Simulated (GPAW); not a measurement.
# Optical response of Sb2Au

Aim: the dielectric function of Sb2Au, and the optical constants that follow from it.

Main program and level: GPAW 26.7.0; DFT, revPBE, plane-wave PAW (GPAW data sets), scalar-relativistic, RPA, optical limit.

### 1. Set-up

The structure is cubic, space group Fm-3m (No. 225). The conventional cell has a = 6.656 Å, b = 6.656 Å, c = 6.656 Å, α = 90.00°, β = 90.00°, γ = 90.00°. Au has 8 Sb at 2.88 Å nearest. Sb has 4 Au at 2.88 Å nearest. Farther neighbours are not listed.

### 2. Ground state

First the ground state: is it a metal or has it a gap?

This step: DFT, revPBE, plane-wave PAW (GPAW data sets), scalar-relativistic, ground state (GPAW 26.7.0).

File gs.py:

```python
from ase import Atoms
from ase.dft.bandgap import bandgap
from gpaw import GPAW, PW, FermiDirac

atoms = Atoms(['Au', 'Sb', 'Sb'],
              cell=[[0.00000000, 3.32800000, 3.32800000],
                    [3.32800000, 0.00000000, 3.32800000],
                    [3.32800000, 3.32800000, 0.00000000]],
              scaled_positions=[[0.00000000, 0.00000000, 0.00000000],
                                [0.75000000, 0.75000000, 0.75000000],
                                [0.25000000, 0.25000000, 0.25000000]],
              pbc=[True, True, True])
atoms.calc = GPAW(mode=PW(400), xc='revPBE', kpts={'size': (6, 6, 6), 'gamma': True},
                  occupations=FermiDirac(0.05), maxiter=150, txt='gs.txt')
print('energy (eV)', atoms.get_potential_energy())
print('Fermi level (eV)', atoms.calc.get_fermi_level())
print('valence electrons', atoms.calc.get_number_of_electrons())
print('gap (eV)', bandgap(atoms.calc, output=None)[0])
print('direct gap (eV)', bandgap(atoms.calc, direct=True, output=None)[0])
atoms.calc.write('gs.gpw')
```

Command:

```
$ OMP_NUM_THREADS=1 python gs.py
```

Numbers of over 12 decimals in the logs are rounded to 6 here.

Output:

```text
__  _  _
 | _ |_)|_||  |
 |__||  | ||/\| - 26.7.0

Versions:
  Python: 3.12.14
  ASE:    3.29.0
  Numpy:  2.5.5
  Scipy:  1.18.1
  Libxc:  7.0.0

Input parameters:
  mode=PW(ecut=400.0),
  kpts=MonkhorstPack(size=(6, 6, 6), gamma=True),
  maxiter=150,
  occupations=Occupations(name='fermi-dirac', width=0.05, fixmagmom=False),
  xc=XC(name='revPBE')

Diagonalizing LCAO Hamiltonian
Converting LCAO to pw mode

                       Sb

            Sb

       Au

Atoms  # Å, Bohr magnetons
|   | symbol |        x |        y |        z |    initial magnetic moments |
| 0 |     Au | 0.000000 | 0.000000 | 0.000000 | ( 0.0000,  0.0000,  0.0000) |
| 1 |     Sb | 4.992000 | 4.992000 | 4.992000 | ( 0.0000,  0.0000,  0.0000) |
| 2 |     Sb | 1.664000 | 1.664000 | 1.664000 | ( 0.0000,  0.0000,  0.0000) |

Unit cell  # Å
| periodic |        x |        y |        z |  lengths |    angles |
|      yes | 0.000000 | 3.328000 | 3.328000 | 4.706503 | 60.000000 |
|      yes | 3.328000 | 0.000000 | 3.328000 | 4.706503 | 60.000000 |
|      yes | 3.328000 | 3.328000 | 0.000000 | 4.706503 | 60.000000 |

Number of symmetries: 48
Symmetry operations  # r_c * U_cc + t_c -> r_c
|    | kind |            matrix            |
|  0 |  σ   |  1, 0, 0,  1, 0,-1,  1,-1, 0 |
|  1 |  C2  |  1, 0, 0,  1,-1, 0,  1, 0,-1 |
|  2 |  E   |  1, 0, 0,  0, 1, 0,  0, 0, 1 |
|  3 |  σ   |  1, 0, 0,  0, 0, 1,  0, 1, 0 |
|  4 |  C4  |  1, 0,-1,  1, 0, 0,  1,-1, 0 |
|  5 |  S6  |  1, 0,-1,  1,-1, 0,  1, 0, 0 |
|  6 |  σ   |  1, 0,-1,  0, 1,-1,  0, 0,-1 |
|  7 |  C3  |  1, 0,-1,  0, 0,-1,  0, 1,-1 |
|  8 |  S6  |  1,-1, 0,  1, 0, 0,  1, 0,-1 |
|  9 |  C4  |  1,-1, 0,  1, 0,-1,  1, 0, 0 |
| 10 |  C3  |  1,-1, 0,  0,-1, 1,  0,-1, 0 |
| 11 |  σ   |  1,-1, 0,  0,-1, 0,  0,-1, 1 |
| 12 |  σ   |  0, 1, 0,  1, 0, 0,  0, 0, 1 |
| 13 |  C4  |  0, 1, 0,  0, 1,-1, -1, 1, 0 |
| 14 |  C3  |  0, 1, 0,  0, 0, 1,  1, 0, 0 |
| 15 |  S6  |  0, 1, 0, -1, 1, 0,  0, 1,-1 |
| 16 |  C2  |  0, 1,-1,  1, 0,-1,  0, 0,-1 |
| 17 |  σ   |  0, 1,-1,  0, 1, 0, -1, 1, 0 |
| 18 |  S4  |  0, 1,-1,  0, 0,-1,  1, 0,-1 |
| 19 |  C4  |  0, 1,-1, -1, 1, 0,  0, 1, 0 |
| 20 |  C3  |  0, 0, 1,  1, 0, 0,  0, 1, 0 |
| 21 |  σ   |  0, 0, 1,  0, 1, 0,  1, 0, 0 |
| 22 |  S6  |  0, 0, 1,  0,-1, 1, -1, 0, 1 |
| 23 |  C4  |  0, 0, 1, -1, 0, 1,  0,-1, 1 |
| 24 |  S4  |  0, 0,-1,  1, 0,-1,  0, 1,-1 |
| 25 |  C3  |  0, 0,-1,  0, 1,-1,  1, 0,-1 |
| 26 |  C2  |  0, 0,-1,  0,-1, 0, -1, 0, 0 |
| 27 |  S6  |  0, 0,-1, -1, 0, 0,  0,-1, 0 |
| 28 |  S4  |  0,-1, 1,  1,-1, 0,  0,-1, 0 |
| 29 |  C4  |  0,-1, 1,  0, 0, 1, -1, 0, 1 |
| 30 |  C2  |  0,-1, 1,  0,-1, 0,  1,-1, 0 |
| 31 |  σ   |  0,-1, 1, -1, 0, 1,  0, 0, 1 |
| 32 |  C3  |  0,-1, 0,  1,-1, 0,  0,-1, 1 |
| 33 |  S6  |  0,-1, 0,  0, 0,-1, -1, 0, 0 |
| 34 |  S4  |  0,-1, 0,  0,-1, 1,  1,-1, 0 |
| 35 |  C2  |  0,-1, 0, -1, 0, 0,  0, 0,-1 |
| 36 |  C2  | -1, 1, 0,  0, 1, 0,  0, 1,-1 |
| 37 |  S6  | -1, 1, 0,  0, 1,-1,  0, 1, 0 |
| 38 |  S4  | -1, 1, 0, -1, 0, 1, -1, 0, 0 |
| 39 |  C3  | -1, 1, 0, -1, 0, 0, -1, 0, 1 |
| 40 |  S6  | -1, 0, 1,  0, 0, 1,  0,-1, 1 |
| 41 |  C2  | -1, 0, 1,  0,-1, 1,  0, 0, 1 |
| 42 |  C3  | -1, 0, 1, -1, 1, 0, -1, 0, 0 |
| 43 |  S4  | -1, 0, 1, -1, 0, 0, -1, 1, 0 |
| 44 |  C2  | -1, 0, 0,  0, 0,-1,  0,-1, 0 |
| 45 |  i   | -1, 0, 0,  0,-1, 0,  0, 0,-1 |
| 46 |  σ   | -1, 0, 0, -1, 1, 0, -1, 0, 1 |
| 47 |  C2  | -1, 0, 0, -1, 0, 1, -1, 1, 0 |

BZ-sampling:
  Number of BZ points: 216
  Number of IBZ points: 16

  Monkhorst-Pack size: [6, 6, 6]
  Monkhorst-Pack shift: [0.083333, 0.083333, 0.083333]

K-points  # in reciprocal-cell coordinates
|     |                                coordinates |     weight |
|   0 | (  0.00000000,   0.00000000,   0.00000000) | 0.00462963 |
|   1 | (  0.16666667,   0.16666667,   0.00000000) | 0.02777778 |
|   2 | (  0.16666667,   0.16666667,   0.16666667) | 0.03703704 |
|   3 | (  0.33333333,   0.16666667,   0.16666667) | 0.05555556 |
|   4 | (  0.33333333,   0.33333333,  -0.33333333) | 0.05555556 |
|   5 | (  0.33333333,   0.33333333,   0.00000000) | 0.02777778 |
|   6 | (  0.33333333,   0.33333333,   0.16666667) | 0.11111111 |
|   7 | (  0.33333333,   0.33333333,   0.33333333) | 0.03703704 |
|   8 | (  0.50000000,   0.33333333,  -0.33333333) | 0.11111111 |
|   9 | (  0.50000000,   0.33333333,  -0.16666667) | 0.05555556 |
| ... |                                            |            |
|  15 | (  0.50000000,   0.50000000,   0.50000000) | 0.01851852 |

Plane wave coefficients: 1363
Cutoff: 400.0 eV

Spin-components: 1 (collinear spins)
Bands:           27
Projectors:      18
Spin-degeneracy: 2
Datatype:        complex128

Parallelization:
  kpt:    1
  domain: 1
  band:   1

Density:
  Valence electrons: 41.0
  Components: 1
  Grid points: [24 24 24]
  Charge: 0.0  # |e|

Potential:
  Grid points: [24 24 24]

species:
  Au:
    name:    Gold
    id:
    Z:       79.0
    valence: 11
    core:    68
    charge:  0.0  # [|e|]
    compensation charges:
      type: gauss
      rc: 0.42  # [Å]
      lmax: 2
    cutoffs:
      filter: 2.33  # [Å]
      core: 2.81  # [Å]
    projectors
    | kind |    occ | energy [eV] | rcut [Å] |
    |   6s |  1.000 |      -5.619 |    1.323 |
    |   6p |  0.000 |      -0.750 |    1.323 |
    |   5d | 10.000 |      -6.822 |    1.323 |
    |    s |        |      21.593 |    1.323 |
    |    p |        |      26.461 |    1.323 |
    |    d |        |      20.390 |    1.323 |

    Using partial waves for Au as LCAO basis

  Sb:
    name:    Antimony
    id:
    Z:       51.0
    valence: 15
    core:    36
    charge:  0.0  # [|e|]
    compensation charges:
      type: gauss
      rc: 0.36  # [Å]
      lmax: 2
    cutoffs:
      filter: 2.23  # [Å]
      core: 2.23  # [Å]
    projectors
    | kind |    occ | energy [eV] | rcut [Å] |
    |   5s |  2.000 |     -12.751 |    1.154 |
    |   5p |  3.000 |      -4.783 |    1.233 |
    |   4d | 10.000 |     -33.492 |    1.196 |
    |    s |        |      14.460 |    1.154 |
    |    p |        |      22.428 |    1.233 |
    |    d |        |      -6.280 |    1.196 |

    Using partial waves for Sb as LCAO basis

Reference energy: -869184.904141  # eV

eigensolver:
  PPCG
  Converge bands: occupied
  niter=2

density mixing:
  MSR1-Mixer
  Pratt-step length: 0.05
  Maximum mixing coefficient: 0.75
  Old densities: 10
  SVD Regularization: 0.005
  Good broyden scale: 1.0
  Trust region scale: 1.0
  Backstep threshold: 4.0
  History deletion threshold: 6.0
  Fourier metric: weight=20.0, sigma=0.015

occupation numbers:
  Fermi-Dirac:
    width: 0.0500  # eV

poisson solver:
  ecut: 3200.0  # eV

xc functional:
  name: revPBE with 2 nearest neighbor stencil

convergence criteria:
- Maximum [total energy] change in last 3 cyles: 0.0005 eV / valence electron
- Maximum integral of absolute [dens]ity change: 0.0001 electrons / valence electron
- Maximum integral of absolute [eigenst]ate change: 4e-08 eV^2 / valence electron
maximum number of iterations: 150

SCF iterations
|iter     |      energy | eigst |  dens |
|iter:   1||  -10.897560 | +0.46 |       |
|iter:   2||  -10.661016 | -1.42 | -1.33 |
|iter:   3||  -10.160044 | -1.47 | -1.39 |
|iter:   4||  -10.149560 | -3.26 | -1.87 |
|iter:   5||  -10.145252c| -3.40 | -2.15 |
|iter:   6||  -10.145263c| -4.86 | -2.92 |
|iter:   7||  -10.145276c| -5.57 | -3.46 |
|iter:   8||  -10.145277c| -6.93 | -4.34c|
|iter:   9||  -10.145277c| -7.82c| -4.78c|

Converged in 9 steps
SCF loop duration: 10.525 s (1.169 s/step)
Energy contributions relative to reference atoms: (reference = -869184.904141)

Energy contributions:
  Kinetic:           7.594731
  Coulomb:          -8.333435
  Zero:              0.557784
  External:          0.000000
  Xc:               -9.957408
  Entropy:          -0.013898
  Spinorbit:         0.000000
  ----------------------------
  Free energy:     -10.152226
  Extrapolated:    -10.145277

dipole moment: (-23.017985, -23.017985, -23.017985)  # |e|*Ang

Fermi level: 8.844
Eigenvalues  # (at kpt = [0.000, 0.000, 0.000])
| band index |      eig [eV] | occ [0-2] |
|          0 |       -20.981 |     2.000 |
|        ... |               |           |
|         12 |         2.073 |     2.000 |
|         13 |         2.073 |     2.000 |
|         14 |         2.073 |     2.000 |
|         15 |         3.339 |     2.000 |
|         16 |         3.339 |     2.000 |
|         17 |         8.447 |     1.999 |
|         18 |         8.447 |     1.999 |
|         19 |         8.447 |     1.999 |
|         20 |         9.310 |     0.000 |
|         21 |         9.310 |     0.000 |
|         22 |         9.310 |     0.000 |
|         23 |        10.424 |     0.000 |
|         24 |        11.356 |     0.000 |
|         25 |        11.356 |     0.000 |
|         26 |        11.356 |     0.000 |

No gap
No difference between direct/indirect transitions

--- standard output ---
energy (eV) -10.145277
Fermi level (eV) 8.843505
valence electrons 41.0
gap (eV) 0.0
direct gap (eV) 0.0
```

It took 12 s on 1 thread of Arm Neoverse V2, shared host; peak memory 0.16 GiB.

Read-outs, printed or worked out from the files:

```
energy       : -10.15 eV
Fermi energy : 8.844 eV
electrons    : 41
```

There are states at the Fermi level within the smearing, so the occupations stay smeared and the carriers get a Drude term.

### 3. Bands for the response

The response needs many more empty bands than the density does.

This step: DFT, revPBE, plane-wave PAW (GPAW data sets), scalar-relativistic, bands at fixed density (GPAW 26.7.0).

File nscf.py:

```python
from ase.dft.bandgap import bandgap
from gpaw import GPAW, FermiDirac

calc = GPAW('gs.gpw').fixed_density(kpts={'size': (12, 12, 12), 'gamma': True}, nbands=46, convergence={'bands': 40},
                                    occupations=FermiDirac(0.05), txt='nscf.txt')
print('gap (eV)', bandgap(calc, output=None)[0])
print('direct gap (eV)', bandgap(calc, direct=True, output=None)[0])
calc.write('full.gpw', mode='all')
```

Command:

```
$ OMP_NUM_THREADS=1 python nscf.py
```

Output:

```text
Diagonalizing LCAO Hamiltonian
Converting LCAO to pw mode
convergence criteria:
- Maximum integral of absolute [eigenst]ate change: 4e-08 eV^2 / valence electron
maximum number of iterations: 150

SCF iterations
|iter     |      energy | eigst |  dens |
|iter:   1||             | +2.97 |       |
|iter:   2||             | +1.82 |       |
|iter:   3||             | +1.07 |       |
|iter:   4||             | +0.30 |       |
|iter:   5||             | -0.33 |       |
|iter:   6||             | -1.00 |       |
|iter:   7||             | -1.53 |       |
|iter:   8||             | -2.11 |       |
|iter:   9||             | -2.60 |       |
|iter:  10||             | -3.16 |       |
|iter:  11||             | -3.64 |       |
|iter:  12||             | -4.21 |       |
|iter:  13||             | -4.72 |       |
|iter:  14||             | -5.31 |       |
|iter:  15||             | -5.86 |       |
|iter:  16||             | -6.42 |       |
|iter:  17||             | -6.94 |       |
|iter:  18||             | -7.44c|       |
SCF steps: 18
  __  _  _
 | _ |_)|_||  |
 |__||  | ||/\| - 26.7.0

Versions:
  Python: 3.12.14
  ASE:    3.29.0
  Numpy:  2.5.5
  Scipy:  1.18.1
  Libxc:  7.0.0

Input parameters:
  mode=PW(ecut=400.0),
  convergence={'bands': 40},
  gpts=array([24, 24, 24]),
  kpts=MonkhorstPack(size=(12, 12, 12), gamma=True),
  maxiter=150,
  nbands=46,
  occupations=Occupations(name='fermi-dirac', width=0.05, fixmagmom=False),
  parallel={},
  xc=XC(name='revPBE')

--- standard output ---
gap (eV) 0.0
direct gap (eV) 0.0
```

It took 2.2 min on 1 thread; peak memory 0.25 GiB.

(Continued in part 2 of 2.)

[Machine, clock and banner lines and Python warnings are left out of the logs.]

[Logs are printed without paths, hosts, clocks, repeated set-up lines and the standing remarks that a program may print on its own settings, such as how far it seeks lower states.]

[Hosts, paths, dates, database ids (printed as entryN), source tags and the programs' standing remarks are cut or masked in the printed files.]
